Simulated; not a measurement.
**SbAs: intrinsic spin Hall effect**

Wanted: a Wannier model of SbAs with spin–orbit coupling and its spin Hall conductivity.

Main program and level: unnamed code; PBE, plane waves, spinors with spin–orbit coupling; Wannier interpolation.

### Step 1. Starting point

Symmetry: R3m, No. 160, trigonal system. The conventional cell has a = 4.065 Å, b = 4.065 Å, c = 11.150 Å, α = 90.00°, β = 90.00°, γ = 120.00°. Nearest to Sb lie 6 As at 2.73 to 3.30 Å. Nearest to As lie 6 Sb at 2.73 to 3.30 Å. Farther neighbours are not listed.

The cell is taken from the Materials Project. The cell comes from a database of computed structures and need not be a phase that has been made.

### Step 2. The state with spin–orbit coupling

Without spin–orbit coupling the spin Hall conductivity of a non-magnetic crystal vanishes, so the run uses two-component states. It also sets the energy scale for the windows of the Wannier step. A path through the zone is solved too, as a test for the model.

input.yaml

```yaml
crystal:
  lattice:
    - [2.0327141219, 1.1735880455, 3.7165943]
    - [-2.0327141219, 1.1735880455, 3.7165943]
    - [0.0, -2.3471760909, 3.7165943]
  atoms:
    - { symbol: Sb, position: [0.22909841, 0.22909841, 0.22909841] }
    - { symbol: As, position: [0.77089959, 0.77089959, 0.77089959] }
kpoints:
  mp_grid: { grid: [6, 6, 6] }
  band_path:
    path:
      - [0.0, 0.0, 0.0]
      - [-0.5, -0.5, -0.5]
      - [-0.2331403558, -0.7668596442, -0.5]
      - [0.2331403558, -0.5, -0.2331403558]
      - [0.0, -0.5, 0.0]
      - [0.0, 0.0, 0.0]
    npoints: 15
scf:
  occupations: { method: fermi_dirac, width: 0.05 }
  n_extra_bands: 8
  max_iter: 120
hamiltonian:
  xc: pbe
magnetization:
  noncollinear: true
  spin_orbit: true
output:
  write_bands: true
  eigenvalues: true
checkpoint:
  write: ck
```

Started as:

```sh
dft run input.yaml --threads 2 --pin off --max-ram 5120MiB --backend cpu --events-out ev --progress --plain --runs-dir out
```

Numbers of over 12 decimals in the logs are rounded to 6 here.

Output:

```text
scf.n_extra_bands = 8 over 30 filled bands (N_el = 30.0): the run solves 38 bands
Engine: dft, aarch64-unknown-linux-gnu
Pseudopotentials: kind: paw_fr
Pseudopotential: Sb, paw_fr, valence charge 15, recommended cutoff 420 eV (normal), Sb.paw#standard-fr
Pseudopotential: As, paw_fr, valence charge 15, recommended cutoff 420 eV (normal), As.paw#standard-fr
Functional definition: PBE
  parameter kappa = 0.804
  parameter beta = 0.066725
  exchange = pbe_x(kappa = kappa, mu = beta*pi^2/3)
  correlation = pbe_c(beta = beta)
non-collinear run that drives no moment, with spin-orbit: no starting moment large enough to seed its density (crystal.atoms[].spin), no starting occupations that ask for one, no magnetisation constraint and no magnetic field, so the semilocal B_xc is pinned to zero
Crystal: 2 atoms, lattice volume = 53.197 Å³
Basis set: ecut = 420 eV, 1027 PW (Γ)
Bands: 38, of which v1, the nominal top of the filled ones, is band 30 counted from 1 (29 counted from 0)
Symmetry: 6 space group operations + 6 with time reversal
Magnetic group: BNS 160.66 (UNI 1296), of the structure as read, at distance tolerance 3.8e-5 Å
k-points: 32 of 216 (time reversal used)
Projection manifold: j_resolved (fully-relativistic pseudo-atomic orbitals)
Non-local potential: Sb, projectors of the file, l = 0: 2, l = 1: 4, l = 2: 4, l = 3: 4
Non-local potential: As, projectors of the file, l = 0: 2, l = 1: 4, l = 2: 6, l = 3: 2
PAW form: soft (Blöchl's): semilocal exchange-correlation on the pseudo side does not see the compensation charge
PAW one-centre angular grid: Sb, 590 points (default); XC on 96 Gauss nodes
PAW one-centre angular grid: As, 590 points (default); XC on 64 Gauss nodes
Initial density: superposition of atomic densities (chi_scale 0.1, normalization cell, long waves kept (reshape's long-wave potential 0.00 eV rms))
Initial wavefunctions: pseudopotential atomic-orbital guess
Functional: x = pbe(κ = 0.804, μ = 0.219515), c = pbe(β = 0.066725)
SCF iter   1: F=—  HF=-11343.220115 eV  |F-HF|=—  |Δ(HF+E_count)|=         —  Δρ=1.93e-2  dr2=1.55e-1  dr2_m=0.00e0 (ungated)  ethr=3.10e-3  |M|=0.00e0 ∫|m|=0.00e0 μB  |m|>n=0.0e0 m-floor=0.0e0 τ_xc=0.0e0  β_m=0.30  ⟨swp⟩=10.0  Hψ=6672  notcnv=0  defer=9
preconditioner: auto → Kerker (q_TF=auto, 2.480 Å⁻¹)  [metal: Δε(μ)=0.029 eV  Ē_g=9.267 eV  σ=0.050 eV  W_gap=0.14  n_scr=14 (ndim 8)  ℏωp=16.1 eV  f_vac=0.000  D(μ)=0.32/eV (n_scr^D=0)]
spin=Noncollinear: Kerker preconditioning applied to the charge; magnetization (m_x, m_y, m_z) channels mix plain (no charge-response kernel on spin).
SCF iter   2: F=—  HF=-11343.215932 eV  |F-HF|=—  |Δ(HF+E_count)|=   4.18e-3  Δρ=1.51e-2  dr2=9.87e-2  dr2_m=0.00e0 (ungated)  ethr=5.16e-4  |M|=0.00e0 ∫|m|=0.00e0 μB  |m|>n=0.0e0 m-floor=0.0e0 τ_xc=0.0e0  β_m=0.60  ⟨swp⟩=1.3  Hψ=1488  notcnv=0  defer=16
SCF iter   3: F=—  HF=-11343.210400 eV  |F-HF|=—  |Δ(HF+E_count)|=   5.53e-3  Δρ=2.40e-3  dr2=3.71e-3  dr2_m=0.00e0 (ungated)  ethr=3.29e-4  |M|=0.00e0 ∫|m|=0.00e0 μB  |m|>n=0.0e0 m-floor=0.0e0 τ_xc=0.0e0  β_m=0.62  ⟨swp⟩=2.0  Hψ=1332  notcnv=0  defer=23
SCF iter   4: F=—  HF=-11343.210544 eV  |F-HF|=—  |Δ(HF+E_count)|=   1.44e-4  Δρ=1.26e-3  dr2=1.29e-3  dr2_m=0.00e0 (ungated)  ethr=1.24e-5  |M|=0.00e0 ∫|m|=0.00e0 μB  |m|>n=0.0e0 m-floor=0.0e0 τ_xc=0.0e0  β_m=0.81  ⟨swp⟩=2.2  Hψ=2083  notcnv=0  defer=33
SCF iter   5: F=—  HF=-11343.210968 eV  |F-HF|=—  |Δ(HF+E_count)|=   4.24e-4  Δρ=5.03e-4  dr2=2.31e-4  dr2_m=0.00e0 (ungated)  ethr=4.28e-6  |M|=0.00e0 ∫|m|=0.00e0 μB  |m|>n=0.0e0 m-floor=0.0e0 τ_xc=0.0e0  β_m=0.76  ⟨swp⟩=3.0  Hψ=2109  notcnv=0  defer=33
SCF iter   6: F=—  HF=-11343.210980 eV  |F-HF|=—  |Δ(HF+E_count)|=   1.22e-5  Δρ=2.37e-4  dr2=3.99e-5  dr2_m=0.00e0 (ungated)  ethr=7.68e-7  |M|=0.00e0 ∫|m|=0.00e0 μB  |m|>n=0.0e0 m-floor=0.0e0 τ_xc=0.0e0  β_m=0.88  ⟨swp⟩=2.0  Hψ=2109  notcnv=0  defer=33
SCF iter   7: F=—  HF=-11343.211011 eV  |F-HF|=—  |Δ(HF+E_count)|=   3.09e-5  Δρ=5.67e-5  dr2=1.61e-6  dr2_m=0.00e0 (ungated)  ethr=1.33e-7  |M|=0.00e0 ∫|m|=0.00e0 μB  |m|>n=0.0e0 m-floor=0.0e0 τ_xc=0.0e0  β_m=0.93  ⟨swp⟩=2.0  Hψ=1469  notcnv=0  defer=33
SCF iter   8: F=-11343.211013 eV  HF=-11343.211013 eV  |F-HF|=9.85e-8  |Δ(HF+E_count)|=   2.10e-6  Δρ=1.26e-5  dr2=8.69e-8  dr2_m=0.00e0 (ungated)  ethr=3.33e-10  |M|=0.00e0 ∫|m|=0.00e0 μB  |m|>n=0.0e0 m-floor=0.0e0 τ_xc=0.0e0  ⟨swp⟩=6.8  Hψ=4196  notcnv=0
SCF 1 converged in 8 iterations: F = -11343.211013 eV  dr2 = 8.69e-8
  greatest PAW one-centre occupation: 0.999 electrons in one spin orbital (limit 2), on the As atom at site 1 (counted from 0), in its partial waves of l = 2
NSCF: frozen V_eff on 76 k-points
SCF converged after 8 iterations
Magnetization: |M| = 0.0000 μB,  M = (+0.0000, +0.0000, +0.0000) μB
Absolute magnetization: 0.0000 μB (∫|m|)
  site 0: m = (+0.0000, +0.0000, +0.0000) μB, |m| = 0.0000 μB  (R = 1.13 Å)
  site 1: m = (+0.0000, +0.0000, +0.0000) μB, |m| = 0.0000 μB  (R = 1.13 Å)
Free energy (F): -11343.211013 eV
Harris-Foulkes:  -11343.211013 eV  (|F-HF|=9.85e-8)
Internal energy: -11343.208689 eV  (E = F + TS)
E sigma→0 (E₀):  -11343.209851 eV
Entropy (-TS):   -0.002324 eV (-1.162 meV/atom)
Fermi energy:    9.844568 eV
--- Per-component energies (eV) ---
  E_band       = -414.401925
  E_kinetic    = 309.038054
  E_local      = -3353.509084  (includes V_loc(G=0)·N_el)
  E_nonlocal   = -308.085403
  E_hartree    = 1687.343066
  E_xc         = -217.656413
  E_vxc        = -175.287034  (∫ρ·V_xc dr)
  E_paw        = -6412.644205  (= ΣΔE_a)
  E_vpaw       = -261.244724  (= ΣTr[D̂ρ^β])
  E_aug_tail   = 0.000007  (compensation charges beyond the density's cutoff)
  E_ewald      = -3047.694711
  E_smearing   = -0.002324  (= −TS)
  E_closure    = -0.000000  (closes the sum)
  Σ components = -11343.211013   (vs F -11343.211013, Δ=0.00e0)
--- Band table (eV; the first three rows and the last of 32) ---
  k-point 0: bands = [... 26 lower, 8.0439, 8.0439, 8.2631, 8.2631, 11.6962, 11.6962, 12.6100, 12.6100, ... 4 higher]
  k-point 1: bands = [... 26 lower, 7.9422, 7.9811, 8.2974, 8.3650, 11.5704, 11.5720, 12.0631, 12.2185, ... 4 higher]
  k-point 2: bands = [... 26 lower, 7.7019, 7.7169, 8.8267, 8.9463, 10.4100, 10.5764, 11.0149, 11.0364, ... 4 higher]
  k-point 31: bands = [... 26 lower, 8.5663, 8.5663, 9.2811, 9.2811, 10.4216, 10.4216, 10.7882, 10.7882, ... 4 higher]
```

Elapsed: 15 s, on 2 threads of Arm Neoverse V2, shared host; peak memory 0.52 GiB.

Reading the cycles: dr2 is the Hartree energy of the density residual (eV), the measure of convergence; HF is the Harris–Foulkes estimate of the energy, which meets the free energy F at convergence.

Read from the output:

| Property | Result |
| --- | --- |
| Fermi energy | 9.845 eV |

Electronic bands along the path, in eV, zero at the Fermi level; # counts the bands kept:

```
          point     #5     #6     #7     #8     #9    #10   #11   #12
              Γ  -1.80  -1.80  -1.58  -1.58   1.85   1.85  2.77  2.77
0.53 of the way  -1.46  -1.46  -0.89  -0.89   1.32   1.32  1.80  1.81
              T  -1.28  -1.28  -0.56  -0.56   0.58   0.58  0.94  0.94
0.53 of the way  -3.50  -3.39  -0.34  -0.28   0.72   0.77  3.76  3.89
             H2  -4.83  -4.75  -1.03  -1.02   1.05   1.07  4.70  4.80
0.53 of the way  -3.36  -3.26  -2.94  -2.80   2.75   2.78  3.21  3.32
             H0  -4.83  -4.75  -1.03  -1.02   1.05   1.07  4.70  4.80
0.47 of the way  -2.99  -2.88  -1.83  -1.76   0.60   0.64  3.13  3.25
              L  -2.24  -2.24  -0.43  -0.43  -0.12  -0.12  0.54  0.54
0.47 of the way  -2.05  -2.03  -1.25  -1.14   1.04   1.15  1.64  1.68
              Γ  -1.80  -1.80  -1.58  -1.58   1.85   1.85  2.77  2.77
```

The run, held to time reversal, converged; its Fermi energy lies at 9.84 eV on this program's zero.

### Step 3. Wannier functions

Hall sums need up to millions of k-points, far too many to solve directly. Wannier functions carry the Hamiltonian from a coarse mesh to any point. States in the frozen window are kept exactly on the mesh, and the wide outer window gives the s and p orbitals states to project on.

Trial orbitals: Sb 5s, Sb 5p, As 4s and As 4p (16 spinor functions). The windows are counted from the Fermi energy of the run before: outer to 11.0 eV above it, frozen to 0.8 eV.

input.yaml, the sections that differ from step 2:

```yaml
kpoints:
  mp_grid: { grid: [6, 6, 6] }
checkpoint:
  read: ck
output:
  wannier:
    kmesh: [4, 4, 4]
    projections:
      - { species: Sb, l: s, shell: 5 }
      - { species: Sb, l: p, shell: 5 }
      - { species: As, l: s, shell: 4 }
      - { species: As, l: p, shell: 4 }
    seedname: w
    disentanglement: { window: [-3.82, 20.87], frozen_window: [-3.82, 10.68] }
# crystal, scf, hamiltonian, magnetization: as in step 2
```

Output:

```text
[...]
Crystal: 2 atoms, lattice volume = 53.197 Å³
Basis set: ecut = 420 eV, 1027 PW (Γ)
Bands: 38, of which v1, the nominal top of the filled ones, is band 30 counted from 1 (29 counted from 0)
[... 1 set-up line left out ...]
[...]
k-points: 32 of 216 (time reversal used)
Projection manifold: j_resolved (fully-relativistic pseudo-atomic orbitals)
[...]
Stability of the state it starts from, as read at its close in the noncollinear treatment: not read negative (Ritz values of 1 − χ₀K, real part plus size of imaginary part, from 1.0 to 1.1, by its mixing steps under the symmetry group of the SCF that read it)
[...]
iter 1 solved again at ethr=5.79e-7 eV; its pass at ethr=3.10e-3 eV (dr2=1.74e-4 eV) is discarded
SCF iter   1: F=—  HF=-11343.211013 eV  |F-HF|=—  |Δ(HF+E_count)|=         —  Δρ=1.24e-5  dr2=8.47e-8  dr2_m=0.00e0 (ungated)  ethr=5.79e-7  |M|=0.00e0 ∫|m|=0.00e0 μB  |m|>n=0.0e0 m-floor=0.0e0 τ_xc=0.0e0  β_m=0.30  ⟨swp⟩=2.9  Hψ=9661  notcnv=0
eigensolver tolerance schedule: the retry pair's looser diagonalisation over-reported the residual by 2050.66 of it (diagonalisation noise at 0.62 of the residual, at the tolerance the schedule requests for it); recorded, not acted on — ethr = c·dr2/N_el stays at c = 1.0e-1
[...]
SCF iter   2: F=—  HF=-11343.211013 eV  |F-HF|=—  |Δ(HF+E_count)|=   3.42e-7  Δρ=1.03e-5  dr2=6.31e-8  dr2_m=0.00e0 (ungated)  ethr=2.82e-10  |M|=0.00e0 ∫|m|=0.00e0 μB  |m|>n=0.0e0 m-floor=0.0e0 τ_xc=0.0e0  β_m=0.65  ⟨swp⟩=6.2  Hψ=3887  notcnv=0
SCF iter   3: F=-11343.211013 eV  HF=-11343.211013 eV  |F-HF|=4.07e-10  |Δ(HF+E_count)|=   8.03e-8  Δρ=3.94e-6  dr2=1.19e-8  dr2_m=0.00e0 (ungated)  ethr=2.10e-10  |M|=0.00e0 ∫|m|=0.00e0 μB  |m|>n=0.0e0 m-floor=0.0e0 τ_xc=0.0e0  ⟨swp⟩=1.2  Hψ=2903  notcnv=0
SCF 1 converged in 3 iterations: F = -11343.211013 eV  dr2 = 1.19e-8
[...]
NSCF: frozen V_eff on 15 k-points
the Wannier pass solved 15 of the 64 points of its mesh, and has the states at the others by symmetry: states obtained by the crystal's operations at points that were solved too leave a residual of 2.65e-13 eV (read by the count's bands and the next), within 5.56e-6 eV
[...]
SCF converged after 3 iterations
Magnetization: |M| = 0.0000 μB,  M = (+0.0000, +0.0000, +0.0000) μB
Absolute magnetization: 0.0000 μB (∫|m|)
  site 0: m = (+0.0000, +0.0000, +0.0000) μB, |m| = 0.0000 μB  (R = 1.13 Å)
  site 1: m = (+0.0000, +0.0000, +0.0000) μB, |m| = 0.0000 μB  (R = 1.13 Å)
Free energy (F): -11343.211013 eV
[...]
Internal energy: -11343.208689 eV  (E = F + TS)
E sigma→0 (E₀):  -11343.209851 eV
Entropy (-TS):   -0.002324 eV (-1.162 meV/atom)
Fermi energy:    9.844568 eV
[...]
--- Band table (eV; the first three rows and the last of 32) ---
  k-point 0: bands = [... 26 lower, 8.0439, 8.0439, 8.2631, 8.2631, 11.6962, 11.6962, 12.6100, 12.6100, ... 4 higher]
  k-point 1: bands = [... 26 lower, 7.9422, 7.9811, 8.2974, 8.3650, 11.5704, 11.5720, 12.0630, 12.2185, ... 4 higher]
  k-point 2: bands = [... 26 lower, 7.7018, 7.7169, 8.8267, 8.9463, 10.4100, 10.5765, 11.0149, 11.0364, ... 4 higher]
  k-point 31: bands = [... 26 lower, 8.5663, 8.5663, 9.2810, 9.2810, 10.4216, 10.4216, 10.7882, 10.7882, ... 4 higher]
```

Elapsed: 20 s, on 2 threads; peak memory 0.56 GiB.

The run wrote the overlaps, projections and energies for the next step.

### Step 4. Outcome

```
Hall conductivities : none obtained
```

In words: No Hall value is taken from this chain: it ended before the sums over the zone.

[Logs and program files are shortened in this print: banners, set-up blocks, solver, clock and traceback lines can be left out without a mark of their own.]

[Logs are printed without paths, hosts, clocks, repeated set-up lines and the standing remarks that a program may print on its own settings, such as how far it seeks lower states.]

[Hosts, paths, dates, database ids (printed as entryN), source tags and the programs' standing remarks are cut or masked in the printed files.]

[Where a cell is said to come from a database of computed structures, the database is the Materials Project.]

[Lattice constants of own cells that a recipe calls measured were typed without a cited source.]
